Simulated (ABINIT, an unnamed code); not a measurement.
Two runs on GaP (F-43m).

It takes space group F-43m (No. 216, cubic). The conventional cell has a = 5.450 Å, b = 5.450 Å, c = 5.450 Å, α = 90.00°, β = 90.00°, γ = 90.00°. Nearest to Ga lie 4 P at 2.36 Å. P has 4 Ga at 2.36 Å nearest. Farther neighbours are not listed.

```xyz
2
Lattice="0.0000 2.7252 2.7252 2.7252 0.0000 2.7252 2.7252 2.7252 0.0000" Properties=species:S:1:pos:R:3 pbc="T T T"
Ga    0.0000    0.0000    0.0000
P     1.3626    1.3626    1.3626
```

The cell and positions come from the Crystallography Open Database and are kept as given unless a step says otherwise.

The first (ABINIT, G0W0 on PBE, norm-conserving files, 4×4×4 mesh, 46 bands, screening to 114.3 eV, Godby-Needs plasmon pole) moved the gap on the mesh from 1.65 eV to 2.02 eV.

**Question.** What gap does the second give (ABINIT, G0W0 on PBE, norm-conserving files, 4×4×4 mesh, 46 bands, screening to 114.3 eV, von der Linden-Horsch plasmon pole)?

1.99 eV, that is −0.02 eV from the first. These two treatments agree here; that need not hold for other pole counts or grids.

In the G0W0 run levels were corrected at 2 k points alone, so a gap called «on the mesh» is the least over those, and an edge elsewhere would be missed.

A denser mesh or path gives a starting gap of 1.59 eV: the GW mesh misses a band edge, so its gaps are not the fundamental one.

Wall times in the study that this comes from, which may hold more runs than are used here (ABINIT, PBE, GaP, 2 atoms, cutoff 36 Ha), all on 1 thread of Arm Neoverse V1, shared host:

| run | k-mesh | bands | screening cutoff | frequencies | runs | wall time |
| --- | --- | --- | --- | --- | --- | --- |
| SCF | 6×6×6 | – | – | – | 1 | 22 s |
| states at fixed density | 4×4×4 | 110 | – | – | 1 | 65 s |
| screening | 4×4×4 | 46 | 4.2 Ha | plasmon pole | 1 | 18 s |
| G0W0 self-energy | 4×4×4 | 46 | 4.2 Ha | plasmon pole | 2 | 4.6 to 6.8 s each |

Each time is that of one step. Some steps read the files of earlier runs, which need not all be listed here.

[Paths, hosts, dates, memory and timing lines, banners, echoed tables and standing remarks are left out of the program output.]

[Logs are printed without paths, hosts, clocks, repeated set-up lines and the standing remarks that a program may print on its own settings, such as how far it seeks lower states.]

[Runs of the session that timed out or met a known fault of the program may be left out.]

[Hosts, paths, dates, database ids (printed as entryN), source tags and the programs' standing remarks are cut or masked in the printed files.]

[G0W0 gaps are taken among the corrected bands and points alone; a level outside them can change the order at an edge.]

[Where the unnamed code stands beside ABINIT at settings called matched, ABINIT's density can come from a denser mesh and the files from another edition; pairs whose starting gaps differed by over 0.03 eV were left out, so agreement reads better than it is.]
